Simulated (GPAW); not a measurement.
**Dielectric function and optical constants of CuAgO2**

Aim: the dielectric function of CuAgO2, and the optical constants that follow from it.

Calculated with GPAW 26.7.0; DFT, PBE, plane-wave PAW (GPAW data sets), scalar-relativistic, RPA, optical limit.

Report form: the programs' logs are mostly left out.

## 1. The structure

The structure is trigonal, space group R-3m (No. 166). The conventional cell has a = 3.039 Å, b = 3.039 Å, c = 18.590 Å, α = 90.00°, β = 90.00°, γ = 120.00°. Nearest to Ag lie 2 O at 2.07 Å. Nearest to Cu lie 6 O at 2.04 Å. Nearest to O lie 3 Cu at 2.04 Å and 1 Ag at 2.07 Å. Farther neighbours and most contacts between anions are not listed.

Coordinates:

```cif
data_structure
_symmetry_space_group_name_H-M 'R-3m:H'
_symmetry_Int_Tables_number 166
_cell_length_a 3.0391
_cell_length_b 3.0391
_cell_length_c 18.5900
_cell_angle_alpha 90.000
_cell_angle_beta 90.000
_cell_angle_gamma 120.000
_cell_volume 148.70
loop_
_atom_site_label
_atom_site_type_symbol
_atom_site_symmetry_multiplicity
_atom_site_Wyckoff_symbol
_atom_site_fract_x
_atom_site_fract_y
_atom_site_fract_z
_atom_site_occupancy
Ag1 Ag 3 a 0.00000 0.00000 0.00000 1
Cu1 Cu 3 b 0.33333 0.66667 0.16667 1
O1 O 6 c 0.66667 0.33333 0.22213 1
```

## 2. Ground state

First the ground state: is it a metal or has it a gap?

This step: DFT, PBE, plane-wave PAW (GPAW data sets), scalar-relativistic, ground state (GPAW 26.7.0).

Contents of gs.py:

```python
from ase import Atoms
from ase.dft.bandgap import bandgap
from gpaw import GPAW, PW, FermiDirac

atoms = Atoms(['Ag', 'Cu', 'O', 'O'],
              cell=[[1.51955050, 0.87731289, 6.19666667],
                    [-1.51955050, 0.87731289, 6.19666667],
                    [0.00000000, -1.75462578, 6.19666667]],
              scaled_positions=[[0.00000000, 0.00000000, 0.00000000],
                                [0.50000000, 0.50000000, 0.50000000],
                                [0.88880000, 0.88880000, 0.88880000],
                                [0.11120000, 0.11120000, 0.11120000]],
              pbc=[True, True, True])
atoms.calc = GPAW(mode=PW(400), xc='PBE', kpts={'size': (9, 9, 9), 'gamma': True},
                  occupations=FermiDirac(0.05), maxiter=150, txt='gs.txt')
print('energy (eV)', atoms.get_potential_energy())
print('Fermi level (eV)', atoms.calc.get_fermi_level())
print('valence electrons', atoms.calc.get_number_of_electrons())
print('gap (eV)', bandgap(atoms.calc, output=None)[0])
print('direct gap (eV)', bandgap(atoms.calc, direct=True, output=None)[0])
atoms.calc.write('gs.gpw')
```

Launch:

```console
OMP_NUM_THREADS=1 python gs.py
```

Run time: 1.9 min. Hardware: 1 thread of Arm Neoverse V2, shared host; peak memory 0.24 GiB.

This run has no spin polarisation, although Cu can carry a moment.

Numbers from this step:

- energy: -14.33 eV
- Fermi energy: 5.345 eV
- electrons: 40

There are states at the Fermi level within the smearing, so the occupations stay smeared and the carriers get a Drude term.

## 3. Bands for the response

At the fixed density, many empty bands are solved on the mesh of the response, since the spectrum sums over them.

This step: DFT, PBE, plane-wave PAW (GPAW data sets), scalar-relativistic, bands at fixed density (GPAW 26.7.0).

Contents of nscf.py:

```python
from ase.dft.bandgap import bandgap
from gpaw import GPAW, FermiDirac

calc = GPAW('gs.gpw').fixed_density(kpts={'size': (12, 12, 12), 'gamma': True}, nbands=52, convergence={'bands': 46},
                                    occupations=FermiDirac(0.05), txt='nscf.txt')
print('gap (eV)', bandgap(calc, output=None)[0])
print('direct gap (eV)', bandgap(calc, direct=True, output=None)[0])
print('top band over the Fermi level (eV)', min(calc.get_eigenvalues(kpt=k)[45] for k in range(len(calc.get_ibz_k_points()))) - calc.get_fermi_level())
calc.write('full.gpw', mode='all')
```

Launch:

```console
OMP_NUM_THREADS=1 python nscf.py
```

Run time: 7.1 min. Hardware: 1 thread; peak memory 0.4 GiB.

## 4. Dielectric function, RPA

Transitions between filled and empty bands, summed over the zone, give the optical response, so mesh, band count and broadening shape it.

The induced potential is part of this response.

This step: DFT, PBE, plane-wave PAW (GPAW data sets), scalar-relativistic, RPA, optical limit (GPAW 26.7.0).

Contents of df.py:

```python
from gpaw.response.df import DielectricFunction

df = DielectricFunction('full.gpw', frequencies={'type': 'nonlinear', 'domega0': 0.03, 'omega2': 8},
                        ecut=80,
                        eta=0.2,
                        nbands=46,
                        rate=0.1,
                        txt='df.txt')
for direction in ['x', 'z']:
    df.get_dielectric_function(xc='RPA', direction=direction, filename=f'df_{direction}.csv')
```

Launch:

```console
OMP_NUM_THREADS=1 python df.py
```

Elapsed: 2.1 min, on 1 thread; peak memory 0.44 GiB.

Sum at mesh points, not converged in k. Im ε against photon energy; read off at these points:

| photon energy (eV) | E ∥ x | E ∥ z |
| --- | --- | --- |
| 0.50 | 58.5 | 31.0 |
| 1.00 | 12.8 | 5.92 |
| 1.50 | 7.66 | 5.05 |
| 2.00 | 5.94 | 5.81 |
| 2.50 | 4.74 | 7.15 |
| 3.00 | 5.12 | 12.8 |
| 3.50 | 6.36 | 8.39 |
| 3.85 | 6.84 | 6.90 |
| 4.00 | 6.35 | 6.80 |
| 4.50 | 5.47 | 8.05 |
| 5.00 | 3.16 | 4.80 |
| 5.50 | 2.65 | 2.89 |
| 6.00 | 2.30 | 2.23 |
| 6.50 | 1.38 | 1.94 |
| 7.00 | 1.06 | 2.08 |
| 7.50 | 0.748 | 1.64 |
| 8.00 | 0.767 | 1.55 |
| 8.50 | 0.830 | 1.88 |
| 9.00 | 1.03 | 2.18 |
| 9.50 | 1.32 | 1.83 |
| 10.00 | 1.29 | 1.82 |
| 10.50 | 1.38 | 1.70 |
| 11.00 | 1.61 | 1.79 |
| 11.50 | 1.56 | 1.51 |
| 12.00 | 1.66 | 1.27 |
| 12.50 | 1.70 | 1.36 |
| 13.00 | 1.75 | 1.46 |
| 13.50 | 1.83 | 1.55 |
| 13.69 | 1.86 | 1.59 |
| 14.00 | 1.73 | 1.60 |
| 14.50 | 1.49 | 1.49 |
| 15.00 | 1.63 | 1.42 |
| 15.50 | 1.65 | 1.47 |
| 16.00 | 1.71 | 1.29 |
| 16.50 | 1.53 | 1.24 |
| 17.00 | 1.53 | 1.16 |
| 17.50 | 1.47 | 1.14 |
| 18.00 | 1.41 | 1.17 |
| 18.50 | 1.19 | 1.24 |
| 19.00 | 1.19 | 1.24 |
| 19.50 | 1.02 | 1.36 |

Values under 1 per cm are given as 1; sum at mesh points, not converged in k. Absorption coefficient against photon energy:

```csv
photon energy (eV),E ∥ x (1/cm),E ∥ z (1/cm)
0.492,4.2e5,2.7e5
1.010,4.3e5,1.9e5
1.486,3.9e5,1.5e5
1.985,3.9e5,2.1e5
2.508,3.7e5,3.0e5
3.018,4.1e5,6.4e5
3.510,5.5e5,7.2e5
3.980,7.3e5,6.9e5
4.516,8.4e5,9.5e5
4.981,8.4e5,1.0e6
5.515,6.9e5,8.3e5
6.021,7.9e5,7.3e5
6.494,6.3e5,6.3e5
6.985,5.3e5,6.6e5
7.496,3.3e5,6.0e5
8.026,3.0e5,5.4e5
8.516,3.0e5,6.3e5
9.023,3.6e5,7.8e5
9.483,4.8e5,7.4e5
10.026,5.0e5,7.9e5
10.519,5.4e5,7.5e5
11.029,6.6e5,8.9e5
11.479,6.7e5,8.3e5
12.023,7.5e5,7.2e5
12.504,8.2e5,7.5e5
13.000,8.9e5,8.2e5
13.512,9.8e5,9.0e5
14.040,1.0e6,1.0e6
14.493,9.5e5,1.0e6
14.960,1.0e6,9.9e5
15.536,1.1e6,1.1e6
16.031,1.2e6,1.0e6
16.541,1.2e6,1.0e6
16.959,1.2e6,1.0e6
17.496,1.3e6,1.0e6
18.049,1.4e6,1.1e6
18.504,1.3e6,1.1e6
18.969,1.3e6,1.2e6
19.447,1.3e6,1.3e6
```

The loss function −Im 1/ε at q → 0 has structure finer than the step of the table below, so its rows give means over 1 eV, whole bins alone (the curve runs from 0.305 to 19.9 eV). Peaks (eV: height): E ∥ x 7.3: 1.13; E ∥ z 1.1: 0.189, 7.4: 0.567, 11.8: 0.609.

Sum at mesh points, not converged in k. Loss function −Im 1/ε at q → 0 against energy loss; means over each step:

```csv
energy loss (eV),E ∥ x,E ∥ z
1,0.0395,0.106
2,0.159,0.0750
3,0.173,0.0756
4,0.159,0.134
5,0.270,0.177
6,0.430,0.414
7,0.915,0.501
8,0.547,0.477
9,0.309,0.410
10,0.326,0.467
11,0.326,0.496
12,0.349,0.556
13,0.381,0.471
14,0.458,0.501
15,0.463,0.563
16,0.505,0.632
17,0.582,0.667
18,0.687,0.623
19,0.815,0.629
```

Sum at mesh points, not converged in k. The Im ε, E ∥ x by photon energy; read off at these points:

| photon energy (eV) | without local fields | with local fields |
| --- | --- | --- |
| 0.50 | 59.2 | 58.5 |
| 1.00 | 13.2 | 12.8 |
| 1.50 | 8.11 | 7.66 |
| 2.00 | 6.13 | 5.94 |
| 2.50 | 4.75 | 4.74 |
| 3.00 | 5.27 | 5.12 |
| 3.50 | 6.68 | 6.36 |
| 3.81 | 7.19 | 6.83 |
| 3.85 | 7.18 | 6.84 |
| 4.00 | 6.60 | 6.35 |
| 4.50 | 5.63 | 5.47 |
| 5.00 | 3.15 | 3.16 |
| 5.50 | 2.75 | 2.65 |
| 6.00 | 2.29 | 2.30 |
| 6.50 | 1.39 | 1.38 |
| 7.00 | 1.07 | 1.06 |
| 7.50 | 0.767 | 0.748 |
| 8.00 | 0.802 | 0.767 |
| 8.50 | 0.886 | 0.830 |
| 9.00 | 1.11 | 1.03 |
| 9.50 | 1.42 | 1.32 |
| 10.00 | 1.40 | 1.29 |
| 10.50 | 1.50 | 1.38 |
| 11.00 | 1.75 | 1.61 |
| 11.50 | 1.71 | 1.56 |
| 12.00 | 1.83 | 1.66 |
| 12.50 | 1.89 | 1.70 |
| 13.00 | 1.96 | 1.75 |
| 13.50 | 2.07 | 1.83 |
| 13.69 | 2.10 | 1.86 |
| 14.00 | 1.94 | 1.73 |
| 14.50 | 1.72 | 1.49 |
| 15.00 | 1.88 | 1.63 |
| 15.50 | 1.91 | 1.65 |
| 16.00 | 1.97 | 1.71 |
| 16.50 | 1.74 | 1.53 |
| 17.00 | 1.79 | 1.53 |
| 17.50 | 1.74 | 1.47 |
| 18.00 | 1.72 | 1.41 |
| 18.50 | 1.55 | 1.19 |
| 19.00 | 1.22 | 1.19 |
| 19.50 | 0.980 | 1.02 |

The reflectivity at normal incidence has structure finer than the step of the table below, so its rows give means over 1 eV, whole bins alone (the curve runs from 0.305 to 19.9 eV). Peaks (eV: height): E ∥ x 4.9: 41.5, 6.1: 33.5, 18.0: 13.1; E ∥ z 3.2: 42.9, 4.9: 46.1, 9.1: 13.8.

Sum at mesh points, not converged in k. Table of reflectivity at normal incidence by photon energy; means over each step:

```
photon energy (eV)  E ∥ x (%)  E ∥ z (%)
                 1       72.9       43.3
                 2       39.6       27.9
                 3       26.2       38.7
                 4       34.0       35.1
                 5       36.4       43.1
                 6       30.0       27.9
                 7       16.4       16.4
                 8       3.63       10.2
                 9       4.66       12.3
                10       6.25       11.3
                11       7.67       11.8
                12       8.54       8.46
                13       9.44       8.17
                14       10.4       9.94
                15       9.23       9.55
                16       11.1       9.66
                17       11.2       8.24
                18       12.4       7.65
                19       11.9       8.74
```

From ε follow the optical constants at some laser and lamp lines:

```csv
wavelength (nm),n x,k x,R (%) x,1/α x,n z,k z,R (%) z,1/α z
1550,1.81,5.475,80.9,23 nm,1.57,3.064,60.7,40 nm
1064,1.43,3.524,68.8,24 nm,1.89,1.267,24.1,67 nm
450,1.81,1.304,24.6,27 nm,3.24,1.438,35.4,25 nm
405,1.95,1.328,25.5,24 nm,2.97,2.187,42.2,15 nm
308,1.73,1.800,35.3,14 nm,2.01,1.696,32.6,14 nm
248,0.96,1.639,41.1,12 nm,1.20,2.010,46.0,9.8 nm
193,0.72,1.001,27.3,15 nm,1.00,0.978,19.4,16 nm
```

A polished face would reflect 31 % of daylight and look grey (CIE x = 0.321, y = 0.330 under D65).

## 5. Results

At this level (PBE, RPA) CuAgO2 is a metal. The mesh is too coarse to trust the carriers' weight, the reflectivity or the colour to better than tens of per cent. A polished face would reflect 31 % of daylight and look grey (CIE x = 0.321, y = 0.330 under D65). The carriers' damping of 0.1 eV is typed, not computed; it shapes the response at the lowest energies. The run has no spin polarisation; magnetic order or correlation, untested here, could change the spectrum. In this version of GPAW the matrix elements of the optical limit are incomplete, which can lower ε − 1 by up to a tenth where first-row anions or d states rule, and shift it by more in d metals. GPAW's carrier term has the form −ωp²/(ω + i·rate)², which damps like twice the rate and fails at low energy, so the curves leave the lowest energies out. The sum runs over mesh points 0.20 Å⁻¹ apart with no interpolation, so peaks are partly noise of the mesh, and the Drude plasma energy, a sum over the Fermi surface, isn't converged.

[Machine, clock and banner lines and Python warnings are left out of the logs.]

[Logs are printed without paths, hosts, clocks, repeated set-up lines and the standing remarks that a program may print on its own settings, such as how far it seeks lower states.]

[Hosts, paths, dates, database ids (printed as entryN), source tags and the programs' standing remarks are cut or masked in the printed files.]
